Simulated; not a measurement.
# k-point convergence of GW for GaS (P6_3/mmc)

How dense a mesh does GW need for GaS (P6_3/mmc), and how does the time grow?

Main program and level: unnamed code; G0W0 on PBE, plane waves, PAW; PAW set soft_1.

Report form: the programs' logs are mostly left out.

## Step 1: The starting structure

The structure is hexagonal, space group P6_3/mmc (No. 194). The conventional cell has a = 3.585 Å, b = 3.585 Å, c = 15.500 Å, α = 90.00°, β = 90.00°, γ = 120.00°. Nearest to Ga lie 3 S at 2.34 Å and 1 Ga at 2.48 Å. Nearest to S lie 3 Ga at 2.34 Å. Farther neighbours and most contacts between anions are not listed.

The cell and positions come from the Crystallography Open Database and are kept as given unless a step says otherwise.

## Step 2: The 6×6×1 mesh

G0W0 replaces the xc potential by the self-energy, built once from these orbitals. Only a window of levels is corrected, while the sums run over the empty bands that the input names. This step takes PAW set soft_1 files.

Contents of input.yaml:

```yaml
crystal:
  lattice:
    - [3.585, 0.0, 0.0]
    - [-1.7925, 3.1047010726, 0.0]
    - [0.0, 0.0, 15.5]
  atoms:
    - { symbol: Ga, position: [0.3333333333, 0.6666666667, 0.17] }
    - { symbol: Ga, position: [0.6666666667, 0.3333333333, 0.67] }
    - { symbol: Ga, position: [0.3333333333, 0.6666666667, 0.33] }
    - { symbol: Ga, position: [0.6666666667, 0.3333333333, 0.83] }
    - { symbol: S, position: [0.3333333333, 0.6666666667, 0.6] }
    - { symbol: S, position: [0.6666666667, 0.3333333333, 0.1] }
    - { symbol: S, position: [0.3333333333, 0.6666666667, 0.9] }
    - { symbol: S, position: [0.6666666667, 0.3333333333, 0.4] }
kpoints:
  mp_grid: { grid: [6, 6, 1] }
hamiltonian:
  xc: pbe
  pseudopotentials: { kind: paw, paw: { folder: soft_1 } }
scf:
  occupations: { method: fixed }
gw:
  n_empty_bands: 391
  ecut_chi: 100
  qp_bands: [v2, c2]
  qp_kpoints: band_edges
  screening: { model: contour_deformation }
```

The run is started by

```console
$ dft run input.yaml --threads 2 --pin off --max-ram 73728MiB --backend cuda --events-out ev --progress --plain --runs-dir out --devices 1 --max-vram 13GiB
```

Elapsed: 19 s, on 1 × NVIDIA H100 80GB HBM3 (shared by 6 runs) with 2 threads of AMD EPYC 7R13 (Zen 3), shared host; peak memory 1.4 GiB.

Numbers from this step:

```yaml
bands_summed: 429
rpa_eps_infinity_on_this_mesh_eigenvalues: 5.887, 6.849, 6.849
plane_waves_in_the_screening_matrix: 367
q_points_in_the_mesh: 36
g0w0_gap_on_the_mesh: 2.343 eV
k_of_the_valence_top: 0, 0, 0
k_of_the_conduction_bottom: 0, -0.5, 0
starting_gap_on_the_mesh: 1.576 eV
z_at_the_valence_top: 0.7618
z_at_the_conduction_bottom: 0.7918
least_direct_g0w0_gap_on_the_computed_points: 2.741 eV
```

The gap on the mesh goes from 1.58 eV to 2.34 eV, a correction of +0.77 eV. Between the two edge states, bare exchange in place of the xc potential would open the gap by 5.87 eV, and correlation takes back 5.10 eV.

## Step 3: The 6×6×2 mesh

Only the mesh changes. It samples the long-range screening, which converges on its own terms.

input.yaml, as its differences from that of step 2:

```diff
@@ -15,3 +15,3 @@
 kpoints:
-  mp_grid: { grid: [6, 6, 1] }
+  mp_grid: { grid: [6, 6, 2] }
 hamiltonian:
```

Elapsed: 55 s, on 1 × NVIDIA H100 80GB HBM3 (shared by 6 runs) with 2 threads; peak memory 1.8 GiB; 73 s of CPU time.

This step gave:

| Quantity | Value |
| --- | --- |
| bands summed | 429 |
| RPA ε∞ on this mesh (eigenvalues) | 5.325, 6.824, 6.824 |
| plane waves in the screening matrix | 367 |
| q-points in the mesh | 72 |
| G0W0 gap on the mesh | 2.348 eV |
| k of the valence top | 0, 0, 0 |
| k of the conduction bottom | 0, -0.5, 0 |
| starting gap on the mesh | 1.576 eV |
| Z at the valence top | 0.7655 |
| Z at the conduction bottom | 0.7945 |
| least direct G0W0 gap on the computed points | 2.738 eV |

Against the run with 6×6×1 mesh, 391 empty bands, screening to 100 eV, PAW set soft_1 files, the gap moves by +0.004 eV.

## Step 4: The 12×12×2 mesh

input.yaml, as its differences from that of step 3:

```diff
@@ -15,3 +15,3 @@
 kpoints:
-  mp_grid: { grid: [6, 6, 2] }
+  mp_grid: { grid: [12, 12, 2] }
 hamiltonian:
```

Wall time 6.7 min (1 × NVIDIA H100 80GB HBM3 (shared by 6 runs) with 2 threads); peak memory 3.3 GiB; 12 min of CPU time.

Numbers from this step:

* bands summed: 429
* RPA ε∞ on this mesh (eigenvalues): 5.239, 6.502, 6.502
* plane waves in the screening matrix: 367
* G0W0 gap on the mesh: 2.354 eV
* k of the valence top: 0, 0, 0
* k of the conduction bottom: 0, -0.5, 0
* starting gap on the mesh: 1.577 eV
* least direct G0W0 gap on the computed points: 2.740 eV

Against the run with 6×6×2 mesh, 391 empty bands, screening to 100 eV, PAW set soft_1 files, the gap moves by +0.007 eV.

## Step 5: The meshes together

Times are wall times on 1 × NVIDIA H100 80GB HBM3 (shared by 6 runs) with 2 threads of AMD EPYC 7R13 (Zen 3), shared host, good to a factor of about two.

| mesh | points | irreducible | start (eV) | G0W0 (eV) | shift (eV) | RPA ε∞ (mean) | time |
| --- | --- | --- | --- | --- | --- | --- | --- |
| 6×6×1 | 36 | 7 | 1.576 | 2.343 | +0.768 | 6.53 | 19 s |
| 6×6×2 | 72 | 14 | 1.576 | 2.348 | +0.771 | 6.32 | 55 s |
| 12×12×2 | 288 | 38 | 1.577 | 2.354 | +0.777 | 6.08 | 6.7 min |

## Step 6: Results

* 6×6×1: 2.343 eV (shift +0.768)
* 6×6×2: 2.348 eV (shift +0.771)
* 12×12×2: 2.354 eV (shift +0.777)
* settings: PBE start, 391 empty bands, 100 eV

**Reading.** The shift is +0.77 eV on 6×6×1 and +0.78 eV on 12×12×2; the last step moves it by +0.006 eV. The RPA ε∞ (mean) ranges from 6.08 to 6.53 and ends at 6.08. From 36 to 288 points the time grows 21-fold. Bands and cutoff are modest here, so the values stand off the basis limit. The many-body steps are scalar-relativistic: spin-orbit coupling is not in them.

[Paths, hosts, dates, memory and timing lines, banners, echoed tables and standing remarks are left out of the program output.]

[Logs are printed without paths, hosts, clocks, repeated set-up lines and the standing remarks that a program may print on its own settings, such as how far it seeks lower states.]

[Runs of the session that timed out or met a known fault of the program may be left out.]

[Cells called generated may have been cut or substituted from an entry of the Crystallography Open Database or the Materials Project.]

[Hosts, paths, dates, database ids (printed as entryN), source tags and the programs' standing remarks are cut or masked in the printed files.]
